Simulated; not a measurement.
# V_Li-Cl_F in LiF (Fm-3m), charge −1, part 2 of 2

One charge state (−1) of a complex in LiF (Fm-3m), run in a cell of 54 host atoms with 1 site emptied and Cl put on another atom's site.

Plane-wave PAW DFT, PBEsol; relaxation and single points of a defect supercell at fixed charge in a uniform background.

So far: The starting structure; Geometry, PBEsol.

### Step 3. Single point

Level of this step: plane-wave PAW DFT, PBEsol; single point of a charged defect supercell on the structure relaxed with PBEsol; PAW set soft_1.

Defect states can disperse in a cell of this size, so the energy is taken again at a 2×2×2 shifted mesh, on the relaxed structure. This run also reports how far each state near the gap is spread.

The sampling is now a 2×2×2 shifted mesh.

qm1.point/input.yaml

```yaml
crystal:
  checkpoint: "../qm1.relax.run"
  host: checkpoint
total_charge: -1
basis:
  ecutwfc: 420
  xc_grid: 2
hamiltonian:
  xc: pbesol
  pseudopotentials: { kind: paw, paw: { folder: soft_1 }, xc_functional: pbe }
kpoints:
  mp_grid: { grid: [2, 2, 2], shift: [0.5, 0.5, 0.5] }
scf:
  occupations: { method: fermi_dirac, width: 0.01 }
  max_iter: 60
output:
  forces: true
  eigenvalues: true
  charged_corrections:
    epsilon: 2.09
    static_epsilon: 9.46
    defect_position: [0.583333, 0.583333, 0.416667]
  eigenstates: { localisation: true }
  populations: true
  band_densities: [{ bands: [v1, v1] }, { bands: [c1, c1] }]
  write_density: true
  write_potential: true
  volumetric_format: npy
checkpoint:
  read: "../qm1.relax.run"
  write: "../qm1.point.run"
  compress: false
  write_wavefunctions: false
  write_every: 100000
```

On the command line:

```bash
dft run input.yaml --threads 4 --pin off --max-ram 7536MiB --backend cpu --events-out ev --progress --plain --runs-dir out
```

Numbers of over 12 decimals in the logs are rounded to 6 here.

Log:

```text
[...]
crystal.checkpoint: the structure is that of <dir>, a `relax` run, at its step 5: its result, under pbesol at a charge of -1 e; 53 atoms read, 0 with a starting moment; crystal.structure_sha256 for this input is
[...]
Crystal: 53 atoms, lattice volume = 434.138 Å³
Basis set: ecut = 420 eV, 8441 PW (Γ), exchange–correlation on 120×120×120 points (8 copies of the dense FFT grid, shifted against one another)
Bands: 187, of which v1, the nominal top of the filled ones, is band 134 counted from 1 (133 counted from 0)
Symmetry: 1 space group operations
[...]
k-points: 4 of 8 (time reversal used)
[...]
SCF iter   6: F=-27225.923501 eV  HF=-27225.923501 eV  |F-HF|=3.41e-9  |Δ(HF+E_count)|=   2.06e-8  Δρ=2.94e-6  dr2=2.13e-8  ethr=3.73e-11  ⟨swp⟩=20.2  Hψ=5497  notcnv=0
SCF 1 converged in 6 iterations: F = -27225.923501 eV  dr2 = 2.13e-8
[...]
SCF converged after 6 iterations
Free energy (F): -27225.923501 eV
[...]
Internal energy: -27225.923501 eV  (E = F + TS)
E sigma→0 (E₀):  -27225.923501 eV
Fermi energy:    6.593372 eV
[...]
--- Forces (eV/Å), atoms counted from 1 ---
  atom   1  Li    -0.00006621    -0.00150601    -0.01228544
  atom   2  F      0.00544744     0.00090097    -0.01268625
  [... 25 atoms left out ...]
  atom  28  Cl    -0.01353554    -0.00943440    -0.01524383
  [... 3 atoms left out ...]
  atom  32  F      0.00738329     0.01207050     0.01808350
  atom  33  Li    -0.00087617    -0.00662440    -0.01783497
  atom  34  F     -0.00371130    -0.00919399    -0.00025947
  atom  35  Li     0.01581717    -0.00360791    -0.01543868
  [... 8 atoms left out ...]
  atom  44  F      0.01397485     0.00494795     0.01284913
  atom  45  Li    -0.01054584    -0.00171869    -0.01967061
  atom  46  F     -0.00856368    -0.00183404    -0.00376535
  atom  47  Li     0.00427716     0.01388118    -0.01182988
  [... 4 atoms left out ...]
  atom  52  Li    -0.00401205    -0.00274761     0.01065872
  [... 1 atom left out ...]
  max |Σ_I F_I| component: 1.23e-5 eV/Å
--- Charged-cell corrections in eV (Makov–Payne, q = -1.000 e, ε = 2.090 of the electrons, 9.460 with the ions) ---
[...]
E_corr1          = +1.314032  (monopole, q²α_M/2εL)
  F Makov-Payne    = n/a  (the rows are of the electrons' constant alone; dft place-levels tells what screens the charge)
[...]
--- Band table (eV) ---
[...]
[... further k-points left out ...]
--- Löwdin populations: 53 sites ---
  site symbol       q [e]
     0     Li      2.2243
     1      F      7.7225
  [... 25 atoms left out ...]
    27     Cl      7.5763
  [... 3 atoms left out ...]
    31      F      7.7346
    32     Li      2.2449
    33      F      7.7345
    34     Li      2.2449
  [... 8 atoms left out ...]
    43      F      7.7346
    44     Li      2.2449
    45      F      7.7345
    46     Li      2.2449
  [... 4 atoms left out ...]
    51     Li      2.2246
  [... 1 atom left out ...]
  spilling = 0.006082 (of n_electrons = 268.000000)
--- Band densities, each state counted as filled ---
  window                                       electrons  max residual (eV)  cut levels
  bands: [v1, v1]                               2.000000             3.3e-9           0
  bands: [c1, c1]                               2.000000             1.7e-4           0
```

Wall time 24 s (4 threads of Arm Neoverse V2, shared host); peak memory 1.7 GiB; 84 s of CPU time.

In the SCF lines HF is the Harris–Foulkes energy and dr2 the Hartree energy of the density residual, in eV; the loop may stop once dr2 is under the threshold and the program's other checks hold. Hψ counts applications of the Hamiltonian.

Under PBEsol at a 2×2×2 shifted mesh the largest force component on this structure is 0.02 eV/Å.

States next to the filling edge at the first k-point, on the run's own zero (eigenstates.tsv). The participation number counts the atoms that a state is spread over, of 53; bands count from 0.

```tsv
spin	band	energy (eV)	occupation	participation	largest share on	share
both	128	1.123	2.00	10.7	F2	0.16
both	129	1.142	2.00	8.4	F50	0.28
both	130	1.195	2.00	8.5	F46	0.20
both	131	2.359	2.00	2.9	Cl28	0.58
both	132	2.441	2.00	3.0	Cl28	0.56
both	133	2.723	2.00	2.4	Cl28	0.64
both	134	10.463	0.00	50.8	F6	0.03
both	135	11.435	0.00	48.3	F26	0.03
both	136	11.593	0.00	39.3	F30	0.06
both	137	11.785	0.00	39.6	Li29	0.05
both	138	11.830	0.00	44.6	F4	0.05
```

Under PBEsol at the first k-point of a 2×2×2 shifted mesh, the highest filled state is spread over 2 of 53 atoms, and the lowest empty one, 7.74 eV above it, is spread over 51 of 53 atoms.

Valence electrons by atom (Löwdin), nearest atoms first, with the excess over far atoms of the same element, which can also hold differences between inequivalent host sites (the log counts sites from 0):

```tsv
atom	distance from the centre (Å)	electrons	excess
Cl28	0.76	7.576	-
Li35	2.39	2.245	0.020
Li47	2.39	2.245	0.020
Li33	2.39	2.245	0.020
Li45	2.39	2.245	0.020
F34	2.42	7.735	0.012
F46	2.42	7.735	0.012
F32	2.43	7.735	0.012
```

Smooth density of the highest filled band in the ac plane at fractional y = 0.583, through the centre, with atoms of Cl within 0.45 Å of it.

Values in Å⁻³, 13 rows by 16 columns, each cell a mean:
```
0.00 0.00 0.00 0.00 0.00 0.00 0.00 0.00 0.00 0.00 0.00 0.00 0.00 0.00 0.00 0.00
0.00 0.00 0.00 0.00 0.00 0.00 0.00 0.00 0.00 0.00 0.00 0.00 0.00 0.00 0.00 0.00
0.00 0.00 0.00 0.00 0.00 0.00 0.00 0.00 0.00 0.00 0.00 0.00 0.00 0.00 0.00 0.00
0.00 0.00 0.00 0.00 0.00 0.00 0.00 0.00 0.00 0.00 0.00 0.00 0.00 0.00 0.00 0.00
0.00 0.00 0.00 0.00 0.00 0.01 0.01 0.00 0.00 0.00 0.00 0.00 0.00 0.00 0.00 0.00
0.00 0.00 0.00 0.00 0.01 0.03 0.04 0.01 0.04 0.02 0.00 0.00 0.00 0.00 0.00 0.00
0.00 0.00 0.00 0.00 0.00 0.03 0.06 0.05 0.38 0.27 0.04 0.00 0.01 0.00 0.00 0.00
0.00 0.00 0.00 0.00 0.00 0.01 0.02 0.03 0.44 0.60 0.16 0.02 0.00 0.00 0.00 0.00
0.00 0.00 0.00 0.00 0.00 0.00 0.00 0.00 0.07 0.18 0.11 0.02 0.00 0.00 0.00 0.00
0.00 0.00 0.00 0.00 0.00 0.00 0.00 0.00 0.00 0.01 0.02 0.01 0.00 0.00 0.00 0.00
0.00 0.00 0.00 0.00 0.00 0.00 0.00 0.00 0.00 0.00 0.00 0.00 0.00 0.00 0.00 0.00
0.00 0.00 0.00 0.00 0.00 0.00 0.00 0.00 0.00 0.00 0.00 0.00 0.00 0.00 0.00 0.00
0.00 0.00 0.00 0.00 0.00 0.00 0.00 0.00 0.00 0.00 0.00 0.00 0.00 0.00 0.00 0.00
```
Columns run along a (8.5 Å), rows up along c (8.5 Å). Atoms in or near the plane, at fractional coordinates: Cl at (0.52, 0.48).

Smooth density of the lowest empty band in the ac plane at fractional y = 0.583, through the centre, with atoms of Cl within 0.45 Å of it.

Values in units of 1e-3 Å⁻³, 13 rows by 16 columns, each cell a mean:
```
3.1 4.4 8.0 9.8 8.6 4.9 1.9 2.6 4.6 6.2 6.0 4.2 3.8 4.7 4.8 4.2
3.1 1.1 2.6 7.1 9.5 6.3 1.4 0.9 2.5 6.2 6.6 3.3 1.4 2.5 5.4 6.1
4.4 1.4 2.4 1.7 5.5 5.6 2.1 1.1 0.8 3.4 5.9 4.0 1.3 1.4 2.5 5.6
3.5 3.5 1.9 1.2 2.3 2.3 1.8 1.1 0.8 1.8 2.6 3.2 3.0 1.6 2.1 3.7
3.6 3.9 5.0 4.2 2.8 1.3 0.5 0.8 1.3 1.9 1.8 1.5 2.8 4.1 4.6 4.8
3.0 1.6 2.6 4.1 3.3 1.0 0.5 1.4 0.6 1.2 1.8 1.3 1.0 2.1 4.0 4.7
2.5 0.9 2.0 1.3 2.6 1.2 1.1 5.7 3.2 0.6 1.3 1.4 0.5 0.5 1.3 3.1
2.3 2.5 1.7 1.3 2.3 1.5 0.5 2.9 4.4 1.3 1.0 2.1 1.8 1.0 0.9 1.3
1.9 4.4 6.4 6.1 5.3 3.0 1.2 0.6 0.8 0.7 0.9 2.2 3.2 3.4 3.0 2.3
2.8 2.9 5.9 8.8 8.5 5.4 2.1 1.3 1.2 1.2 1.3 1.7 2.5 3.7 4.6 4.3
2.5 0.8 1.6 4.1 7.2 5.3 1.2 0.7 1.0 2.0 1.9 1.2 0.7 1.4 3.2 4.1
2.5 1.6 1.6 1.0 3.7 3.6 1.5 1.0 0.6 1.7 1.9 1.4 0.7 0.4 0.9 2.0
1.9 4.3 4.8 4.1 4.2 2.4 1.5 1.8 1.9 3.1 3.0 2.0 2.3 1.7 1.4 1.5
```
Columns run along a (8.5 Å), rows up along c (8.5 Å). Atoms in or near the plane, at fractional coordinates: Cl at (0.52, 0.48).

Valence density in the ac plane at fractional y = 0.583, through the centre, with atoms of Cl within 0.45 Å of it. It is the smooth field of the valence electrons, not physical close to the nuclei.

Ten even steps from '0' (0.0 e/Å³) to '9' (2.2 e/Å³), each cell a mean:
```
000000000000000000000000
000000000010000000000000
012210000132100001220000
025731000257310001463000
015972000148620001486200
002552000013420000145200
100121000001110010012100
110000000000000011000000
000000000000000000000000
000000000111000000000000
012210001244310000221000
025630000267641000243100
015972000257762000144200
002562000136774100013210
100121000013553100000100
100000000001222100000000
000000000000000000000000
000000000000000000000000
012200000121000000000000
025630000255200000221000
015962000158510000243100
002452000025520000144200
100121001001210011012210
100000001100000001000000
```
Columns run along a (8.5 Å), rows up along c (8.5 Å). Atoms in or near the plane, at fractional coordinates: Cl at (0.52, 0.48).

From the caveats of place-levels on the PBEsol run of this state at a 2×2×2 shifted mesh, each cut to its opening words:

- charge −1: it parts from the run at its places by a charge that spreads by about 1.3 Å along one vector (1.2 Å or more is wide), by its potential at epsilon 2.09, taken [...]
- charge −1: its alignment with the host at atomic sites is doubtful: the cell is too small to show whether the defect's potential has decayed: take a larger one
- charge −1: the far atoms show a dipole or second moment of the defect's charge, for which the correction takes or leaves out 1.357 eV: further moments aren't read, and [...]

### Step 4. Results

```
charge                                                                 : −1
total moment                                                           : none, the run has no spin polarisation
energy gained in the first finished relaxation of this state as set up : 1.90 eV, from the randomly displaced start
largest displacement from the ideal sites                              : 0.25 Å
atoms nearest to the centre                                            : Cl 0.76, Li 2.39, Li 2.39, Li 2.39, Li 2.39, F 2.42, F 2.42, F 2.43, F 2.43 Å
highest filled state at the first k-point                              : spread over 2 of 53 atoms
lowest empty state at the first k-point                                : 7.74 eV above it, spread over 51 of 53 atoms
```

**Reading.** At charge −1 the cell relaxes by 1.90 eV from its start (a figure that depends in part on that start) in its first finished relaxation; after the last one (PBEsol) atoms stand up to 0.25 Å from the ideal sites; at the first k-point the highest filled state is spread over 2 of 53 atoms and the lowest empty one lies 7.74 eV above it. place-levels (PBEsol) holds charge −1 at 0 μB (lowest) and 2 μB (8.43 eV over the lowest), and puts (0/−1) at 1.44 eV and (−1/−2) at 9.13 eV (with band filling) above the valence top, with a gap of 9.06 eV. The energy fell by 1.898 eV from the randomly displaced start; against the sites as typed, Cl28 ends farthest off, by 0.25 Å, once the mean shift is taken out. Against a neutral run at the same places, place-levels reads the difference in charge as wide (1.29 Å where it is widest against the cell, wide from 1.20 Å); the carrier so read can be that of either run. Keep in mind: the images are only 8.5 Å apart; PBEsol makes the gap too small and tends to spread out bound carriers.

[Logs are printed without paths, hosts, clocks, repeated set-up lines and the standing remarks that a program may print on its own settings, such as how far it seeks lower states.]

[Hosts, paths, dates, database ids (printed as entryN), source tags and the programs' standing remarks are cut or masked in the printed files.]

[A defect's name tells the site on which it was built; relaxed atoms can leave that site.]

[For some hosts the program warned that the k-mesh of the response run may be too coarse for force constants and the static dielectric constant; such warnings are not shown here.]
